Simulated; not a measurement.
Entries from a set of simulations; values are calculated unless marked as measured.

Li (Im-3m, 1 atom in the cell): phonons and vibrational spectra. It takes space group Im-3m (No. 229, cubic). Conventional cell: a = 3.436 Å, b = 3.436 Å, c = 3.436 Å, α = 90.00°, β = 90.00°, γ = 90.00°. Nearest to Li lie 8 Li at 2.98 Å. The calculation used DFT PBE, scalar-relativistic, plane waves, norm-conserving pseudopotentials, with cutoff 1034.03 eV, 16×16×16 k-mesh, 4×4×4 q-mesh, Methfessel-Paxton occupations, smearing width 0.15 eV in one of its runs. The space group after relaxation (within 0.01 Å) is Im-3m, the volume per atom is 20.3 Å³ and the electronic character is no gap on this mesh. The lowest mode on the q mesh (acoustic modes at Γ apart) is 32.9 cm⁻¹, the highest frequency on the path or at a solved wavevector is 331 cm⁻¹ and the imaginary modes on the 4×4×4 q mesh are none. It took 3 runs, 50 s in all on 4 threads of Arm Neoverse V2, shared host (the runs of this entry). No mode is imaginary at the 8 irreducible wavevectors solved, but between them the interpolated path dips to 14.8i cm⁻¹, so stability is not settled. The interpolated path dips to 15i cm⁻¹ between the solved wavevectors, which may come from the interpolation; a denser q mesh would tell. The program's warnings: eigensolver not converged and vibrations at or below zero. With no gap, or one that is small against the smearing, the frequencies hang on the k mesh and the smearing, most of all near Kohn anomalies. A phonon run warned that its eigensolver left some bands unconverged in a pass. These are harmonic frequencies at zero temperature: anharmonic shifts, linewidths and thermal expansion are left out.

[Hosts, paths, dates, database ids (printed as entryN), source tags and the programs' standing remarks are cut or masked in the printed files.]
